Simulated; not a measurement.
# SiC (F-43m): C_Si-V_C, q = 0, part 2 of 2

Wanted: the geometry of C_Si-V_C at charge 0 in SiC (F-43m), and the states that it brings. We take a cell of 64 host atoms with 1 site emptied and 1 C put on a site of the host.

Plane-wave PAW DFT, LDA; relaxation and single points of a defect supercell.

So far. Step 2 (Relaxation, LDA): Among the atoms that came to bonding distance: C30–C56 1.53 Å (from 1.87); C45–C56 1.53 Å (from 1.87); C52–C56 1.53 Å (from 1.87).

## (3) Single point on the relaxed structure

Level of this step: plane-wave PAW DFT, LDA; single point of a neutral defect supercell on the structure relaxed with LDA.

The relaxed structure is kept and the sampling changed to a 2×2×2 shifted mesh. This run also reports how far each state near the gap is spread, and the spin density at the nuclei.

The sampling is now a 2×2×2 shifted mesh.

The input, q0_M2.point/input.yaml:

```yaml
crystal:
  checkpoint: "../q0_M2.relax_smeared.run"
  host: checkpoint
basis:
  ecutwfc: 420
  xc_grid: 2
hamiltonian:
  xc: lda
kpoints:
  mp_grid: { grid: [2, 2, 2], shift: [0.5, 0.5, 0.5] }
magnetization:
  spin_polarized: true
  initial_magnetization: 2
  spin_locking: { lock_magnetization: hard }
scf:
  occupations: { method: fermi_dirac, width: 0.01 }
  max_iter: 60
output:
  forces: true
  eigenvalues: true
  charged_corrections:
    epsilon: 7.06
    static_epsilon: 10.43
    defect_position: [0.4375, 0.4375, 0.4375]
  eigenstates: { localisation: true }
  populations: true
  efg: {}
  band_densities: [{ bands: [v1, v1] }, { bands: [c1, c1] }]
  write_density: true
  write_potential: true
  volumetric_format: npy
  elf: true
checkpoint:
  write: "../q0_M2.point.run"
  compress: false
  write_wavefunctions: false
  write_every: 100000
```

The run is started by

```
dft run input.yaml --threads 4 --pin off --max-ram 9420MiB --backend cpu --events-out ev --progress --plain --runs-dir out
```

Numbers of over 12 decimals in the logs are rounded to 6 here.

Log:

```text
[...]
crystal.checkpoint: the structure is that of <dir>, a `relax` run, at its step 15: its result, under lda at a charge of 0 e; 63 atoms read, 0 with a starting moment; no density is read with it (checkpoint.read); crystal.structure_sha256 for this input is
[...]
Crystal: 63 atoms, lattice volume = 649.000 Å³
Basis set: ecut = 420 eV, 12797 PW (Γ), exchange–correlation on 120×120×120 points (8 copies of the dense FFT grid, shifted against one another)
Bands: 190, of which v1, the nominal top of the filled ones, is band 126 counted from 1 (125 counted from 0)
Symmetry: 1 space group operations
[...]
k-points: 4 of 8 (time reversal used)
[...]
Starting moments: Σ|m| = 2 μB on 63 of 63 sites
[...]
SCF iter   1: F=—  HF=-26711.190370 eV  |F-HF|=—  |Δ(HF+E_count)|=         —  Δρ=7.63e-2 (↑7.48e-2 ↓7.63e-2)  dr2=1.82e2  dr2_m=1.46e-1  M=2.000 μB ∫|m|=2.000 μB  β_m=0.30  ethr=3.10e-3  ⟨swp⟩=6.0  Hψ=6866  notcnv=0  defer=181
[...]
SCF iter  11: F=-26654.572248 eV  HF=-26654.572248 eV  |F-HF|=9.50e-10  |Δ(HF+E_count)|=   2.04e-9  Δρ=3.05e-7 (↑3.05e-7 ↓2.83e-7)  dr2=2.57e-9  dr2_m=4.34e-11  M=2.000 μB ∫|m|=2.048 μB  ethr=1.01e-11  ⟨swp⟩=7.0  Hψ=7210  notcnv=0
SCF 1 converged in 11 iterations: F = -26654.572248 eV  dr2 = 2.57e-9
[...]
SCF converged after 11 iterations
[...]
Magnetization: 2.0000 μB (127.0000 up, 125.0000 down)
Absolute magnetization: 2.0491 μB (∫|ρ↑−ρ↓|, with the PAW one-centre terms)
[...]
Per-site moments (μB) at R_I (Å): [(0.00242087, 0.770042), (0.0027931, 0.769780), (0.00281826, 0.770399), [... 60 left out ...]
Free energy (F): -26654.572248 eV
[...]
Internal energy: -26654.570024 eV  (E = F + TS)
E sigma→0 (E₀):  -26654.571136 eV
Entropy (-TS):   -0.002224 eV (-0.035 meV/atom)
Fermi energy:    11.210892 (↑ 11.366871, ↓ 10.025211) eV
[...]
--- Forces (eV/Å), atoms counted from 1 ---
  atom   1  Si    -0.03905315     0.18883232     0.09792825
  atom   2  Si     0.18026276    -0.11574830    -0.16907294
  [... 8 atoms left out ...]
  atom  11  Si     0.43574089    -0.39552565    -0.45973391
  [... 6 atoms left out ...]
  atom  18  Si     0.39221981     0.35102361     0.52547912
  [... 11 atoms left out ...]
  atom  30  C     -0.17766587     0.43494003    -0.36690496
  [... 2 atoms left out ...]
  atom  33  Si    -0.48792853     0.34169418    -0.40642100
  [... 9 atoms left out ...]
  atom  43  Si    -0.28777341     0.22758417    -0.13788572
  [... 1 atom left out ...]
  atom  45  C      0.38340214     0.43113543     0.16671976
  [... 3 atoms left out ...]
  atom  49  Si     0.01526001    -0.08740882     0.24779045
  atom  50  Si    -0.29507337    -0.08753132     0.03426817
  [... 1 atom left out ...]
  atom  52  C      0.40411858    -0.19474594    -0.37813736
  [... 3 atoms left out ...]
  atom  56  C     -0.20731204    -0.09192460     0.22315211
  [... 7 atoms left out ...]
  max |Σ_I F_I| component: 2.45e-6 eV/Å
--- PAW observables at the nuclei: V_zz in 10²¹ V/m², potentials from the cell's mean, atoms counted from 1 ---
  [... 20 lines on atoms farther from the defect left out ...]
  atom  11  Si V_zz =    +5.319494   η = 0.1007   by run symmetry: allowed
            electrostatic potential = -1362.228427 V   contact ρ = 12690.024931 e/Å³   contact ρ_s (e/Å³): all electrons +0.600139, valence +0.612489
  [... 12 lines on atoms farther from the defect left out ...]
  atom  18  Si V_zz =    +5.053532   η = 0.1335   by run symmetry: allowed
[...]
atom  30  C  V_zz =    +1.237644   η = 0.6907   by run symmetry: allowed
[...]
atom  33  Si V_zz =    +5.042094   η = 0.1381   by run symmetry: allowed
[...]
atom  43  Si V_zz =    -1.057597   η = 0.7209   by run symmetry: allowed
[...]
atom  45  C  V_zz =    +1.235865   η = 0.7026   by run symmetry: allowed
[...]
atom  49  Si V_zz =    -0.981378   η = 0.8532   by run symmetry: allowed
[...]
atom  50  Si V_zz =    -0.970596   η = 0.8842   by run symmetry: allowed
[...]
atom  52  C  V_zz =    +1.236445   η = 0.6967   by run symmetry: allowed
[...]
atom  56  C  V_zz =    +0.189637   η = 0.2139   by run symmetry: allowed
[...]
--- Band table (eV; the first three rows and the last of 8) ---
[...]
[... further k-points left out ...]
--- Löwdin populations: 63 sites ---
  site symbol       q [e]    m [muB]
     0     Si      2.9545     0.0109
     1     Si      2.9466     0.0115
  [... 8 atoms left out ...]
    10     Si      3.1973     0.1070
  [... 6 atoms left out ...]
    17     Si      3.2023     0.1481
  [... 11 atoms left out ...]
    29      C      4.6572     0.0177
  [... 2 atoms left out ...]
    32     Si      3.2028     0.1371
  [... 9 atoms left out ...]
    42     Si      2.9838     0.0254
  [... 1 atom left out ...]
    44      C      4.6572     0.0194
  [... 3 atoms left out ...]
    48     Si      2.9850     0.0249
    49     Si      2.9857     0.0248
  [... 1 atom left out ...]
    51      C      4.6570     0.0105
  [... 3 atoms left out ...]
    55      C      3.9954     0.4460
  [... 7 atoms left out ...]
  spilling = 0.009945 (of n_electrons = 252.000000)
--- Band densities, each state counted as filled ---
  window                                       electrons  max residual (eV)  cut levels
  bands: [v1, v1]                    1.000000 + 1.000000             2.2e-4           0
  bands: [c1, c1]                    1.000000 + 1.000000             2.3e-4           0
```

Elapsed: 1.7 min, on 4 threads of Arm Neoverse V1, shared host; peak memory 2.7 GiB.

Under LDA at a 2×2×2 shifted mesh the largest force component on this structure is 0.53 eV/Å, so it isn't at rest in these settings.

From eigenstates.tsv, first k-point; energies on the run's zero. The participation number counts the atoms that a state is spread over, of 63; bands count from 0.

```csv
spin,band,energy (eV),occupation,participation,largest share on,share
down,119,8.415,1.00,31.0,C63,0.10
down,120,8.419,1.00,32.2,C63,0.09
down,121,8.712,1.00,42.9,C23,0.04
down,122,8.861,1.00,15.9,Si11,0.14
down,123,8.886,1.00,40.3,C23,0.05
down,124,8.891,1.00,39.2,C15,0.06
down,125,11.055,0.00,14.5,C56,0.23
down,126,11.469,0.00,57.9,Si18,0.03
down,127,11.543,0.00,58.0,Si11,0.03
down,128,12.013,0.00,16.4,Si18,0.19
down,129,12.028,0.00,25.2,Si33,0.13
up,120,8.398,1.00,31.9,C63,0.09
up,121,8.693,1.00,43.0,C23,0.04
up,122,8.721,1.00,16.9,Si11,0.13
up,123,8.863,1.00,40.0,C23,0.05
up,124,8.868,1.00,38.6,C15,0.06
up,125,10.688,1.00,9.8,C56,0.29
up,126,11.396,0.05,54.4,Si18,0.04
up,127,11.491,0.00,55.5,Si11,0.04
up,128,11.838,0.00,38.1,Si18,0.08
up,129,11.857,0.00,18.7,Si18,0.15
up,130,11.921,0.00,13.5,Si11,0.22
```

Valence electrons by atom (Löwdin), nearest atoms first, with the excess over far atoms of the same element, which can also hold differences between inequivalent host sites (the log counts sites from 0):

```csv
atom,distance from the centre (Å),electrons,excess
C56,1.46,3.995,-0.967
C45,2.17,4.657,-0.306
C52,2.18,4.657,-0.306
C30,2.18,4.657,-0.306
Si11,2.41,3.197,0.234
Si33,2.43,3.203,0.240
Si18,2.44,3.202,0.239
Si50,3.14,2.986,0.022
```

The largest moments in the atoms' spheres: C56 0.19, Si18 0.03, Si33 0.03, Si11 0.02, C55 0.02, C47 0.02 μB.

Isotropic hyperfine couplings from the contact spin densities (Fermi contact term with core polarisation, no dipolar part), the largest:

```csv
atom,isotope,distance from the centre (Å),contact spin density (e/Å³),A (MHz)
Si18,29Si,2.44,0.932,-61.4
Si33,29Si,2.43,0.875,-57.6
Si11,29Si,2.41,0.600,-39.5
Si57,29Si,3.88,0.459,-30.2
Si59,29Si,3.88,0.458,-30.2
Si58,29Si,3.88,0.457,-30.1
C55,13C,5.36,0.284,23.6
C31,13C,5.36,0.277,23.1
C47,13C,5.36,0.274,22.8
C13,13C,3.16,0.191,15.9
```

Spin density in the ac plane at fractional y = 0.437, through the centre, with atoms of C within 0.45 Å of it.

Ten even steps from '0' (-0.013 e/Å³) to '9' (0.068 e/Å³), each cell a mean:
```
222111111111111111111112
222211111111111111111221
122211111111111111122221
112221111111111222123211
112222111111112232112211
111221111111112344211111
111111111111112455321111
111111111111112465422111
111221111111101444321111
112221111122200122211111
111211111235630011111111
111111111237962111111111
111122221235752111111111
112222222123432111111111
112234432112221111111111
112245653211111111111111
111246875322111111111111
111224575322111111111111
111112344322111111111111
111221222221112211111111
111221122211122211111111
222111111111122211111111
222111111111111111111112
222111111111111111111112
```
Columns run along a (8.7 Å), rows up along c (8.7 Å). Atoms in or near the plane, at fractional coordinates: C at (0.61, 0.61).

Valence density in the ac plane at fractional y = 0.437, through the centre, with atoms of C within 0.45 Å of it. It is the smooth field of the valence electrons, not physical close to the nuclei.

Values in e/Å³, 13 rows by 16 columns, each cell a mean:
```
0.3 0.2 0.1 0.1 0.2 0.5 0.8 0.7 0.3 0.2 0.1 0.1 0.2 0.5 0.8 0.7
0.2 0.1 0.1 0.2 0.5 1.0 1.2 0.6 0.2 0.1 0.1 0.2 0.5 1.0 1.2 0.6
0.1 0.1 0.2 0.3 0.5 0.8 0.6 0.3 0.1 0.1 0.2 0.3 0.5 0.8 0.6 0.3
0.1 0.3 0.6 0.6 0.3 0.3 0.2 0.1 0.2 0.4 0.6 0.5 0.3 0.3 0.2 0.1
0.4 0.9 1.2 0.8 0.3 0.2 0.1 0.1 0.5 1.2 1.3 0.7 0.3 0.1 0.1 0.1
0.6 0.9 0.8 0.4 0.1 0.1 0.1 0.2 0.7 1.3 1.0 0.4 0.1 0.1 0.2 0.3
0.4 0.4 0.3 0.1 0.1 0.1 0.1 0.2 0.4 0.4 0.3 0.1 0.1 0.3 0.5 0.5
0.3 0.2 0.1 0.1 0.1 0.1 0.1 0.1 0.1 0.1 0.1 0.1 0.3 0.8 1.1 0.8
0.2 0.1 0.2 0.3 0.3 0.2 0.1 0.1 0.1 0.1 0.2 0.3 0.6 1.0 0.9 0.4
0.1 0.2 0.4 0.4 0.3 0.3 0.1 0.1 0.1 0.2 0.4 0.4 0.4 0.5 0.3 0.2
0.2 0.6 0.9 0.7 0.3 0.2 0.1 0.1 0.3 0.7 1.0 0.7 0.3 0.2 0.1 0.1
0.5 1.0 1.0 0.5 0.2 0.1 0.1 0.2 0.6 1.1 1.0 0.5 0.2 0.1 0.1 0.2
0.5 0.6 0.4 0.2 0.1 0.1 0.3 0.3 0.5 0.6 0.4 0.2 0.1 0.1 0.3 0.3
```
Columns run along a (8.7 Å), rows up along c (8.7 Å). Atoms in or near the plane, at fractional coordinates: C at (0.61, 0.61).

Electrostatic potential energy in the ac plane at fractional y = 0.437, through the centre, with atoms of C within 0.45 Å of it. With pseudopotentials it is smooth inside the atoms' cores, unlike the true potential.

Ten even steps from '_' (-29 eV) to '@' (14 eV), each cell a mean:
```
__--##@@@@@@@@@@@@%%**..__--##%%@@@@@@@@@@%%**..
++**%%@@@@@@@@%%##******++**%%@@@@@@@@%%##****++
%%%%@@@@@@@@%%##==::**%%%%%%@@@@@@@@%%##==::**%%
@@@@@@@@%%######++==##%%@@@@@@@@%%######++==##@@
@@@@@@%%##==::==**##%%@@@@@@@@%%##==--++####%%@@
@@@@@@%%**..__..**%%@@@@@@@@@@%%++..__--##%%@@@@
@@@@@@%%**::__::**%%@@@@@@@@%%%%**::..==##@@@@@@
@@@@##****++==**%%@@@@@@@@%%++++##****##%%@@@@@@
%%%%==::++##%%%%@@@@@@@@%%++____++%%%%%%@@@@@@@@
####++--**%%@@@@@@@@@@@@%%==____++%%@@@@@@@@%%##
::++####%%@@@@@@@@@@@@@@%%**==++%%@@@@@@@@%%**--
__::##%%@@@@@@@@@@@@@@@@%%%%%%%%@@@@@@@@@@%%++__
__--##@@@@@@@@@@@@@@@@@@@@@@@@@@@@@@@@@@%%%%**..
++**%%@@@@@@@@@@@@@@@@@@@@@@@@@@@@@@@@%%##******
%%%%@@@@@@@@@@@@@@@@@@@@@@@@@@@@@@%%%%##==::++%%
@@@@@@@@%%####%%@@@@@@@@@@@@@@@@##******++==##%%
@@@@@@%%**----**%%@@@@@@@@@@@@%%**::..==####%%@@
@@@@@@%%==____--##@@@@@@@@@@@@%%==____--##%%@@@@
@@@@%%##==____--##@@@@@@@@@@%%##++::..==##@@@@@@
@@%%##****++==**%%@@@@@@@@%%**++******##%%@@@@@@
%%%%==--**##%%%%@@@@@@@@%%##--::**%%%%%%@@@@@@@@
####++==##%%@@@@@@@@%%######++==##@@@@@@@@@@%%##
--++####%%@@@@@@@@%%**--::++##%%@@@@@@@@@@%%**--
__--##%%@@@@@@@@@@%%++____::##%%@@@@@@@@@@%%++__
```
Columns run along a (8.7 Å; values clipped at the 3rd and 97th percentile), rows up along c (8.7 Å). Atoms in or near the plane, at fractional coordinates: C at (0.61, 0.61).

From the caveats of place-levels on the LDA run of this state at a 2×2×2 shifted mesh, each cut to its opening words:

- charge 0 (2 μB): its displacements don't fall off away from the defect: farther atoms stand 0.019 Å off the host's places
- charge 0 (2 μB): its moments are held at its close (magnetization.spin_locking), by a field of 0.156 eV a Bohr magneton, and its energy and levels are of the state that this [...]

## (4) What came out

```yaml
charge: 0
total_moment: 2.00 μB, locked in the input
energy_over_the_lowest_state_of_this_charge_uncorrected: 0.40 eV
energy_gained_in_the_first_finished_relaxation_of_this_state_as_set_up: 4.57 eV, from the randomly displaced start
largest_displacement_from_the_ideal_sites: 0.52 Å
atoms_nearest_to_the_centre: C 1.46, C 2.17, C 2.18, C 2.18, Si 2.41, Si 2.43, Si 2.44 Å
states_at_the_filling_edge: filled in part
```

In words: At charge 0 the cell relaxes by 4.57 eV from its start (a figure that depends in part on that start) in its first finished relaxation; after the last one (LDA) atoms stand up to 0.52 Å from the ideal sites. place-levels (LDA) holds charge 0 at 0 μB (lowest) and 2 μB (0.40 eV over the lowest), and puts (+1/0) at 1.39 eV (with band filling) above the valence top, with a gap of 1.30 eV. Another run of this charge, with another spin or start, lies 0.40 eV lower under LDA at a 2×2×2 shifted mesh, so this is not the ground state. The energy fell by 4.566 eV from the randomly displaced start; against the sites as typed, C56 ends farthest off, by 0.52 Å, once the mean shift is taken out. Under LDA at a 2×2×2 shifted mesh, some levels at the filling edge are filled in part, under a smearing of 0.01 eV. Under LDA the spin or a carrier reads as spread out; as far as it is, those hyperfine couplings shrink as the cell grows and aren't those of a centre alone. Limits: the images are only 8.7 Å apart; LDA makes the gap too small and tends to spread out bound carriers; force components of up to 0.53 eV/Å remain in a run at the final settings.

[Logs are printed without paths, hosts, clocks, repeated set-up lines and the standing remarks that a program may print on its own settings, such as how far it seeks lower states.]

[Hosts, paths, dates, database ids (printed as entryN), source tags and the programs' standing remarks are cut or masked in the printed files.]

[A defect's name tells the site on which it was built; relaxed atoms can leave that site.]

[For some hosts the program warned that the k-mesh of the response run may be too coarse for force constants and the static dielectric constant; such warnings are not shown here.]
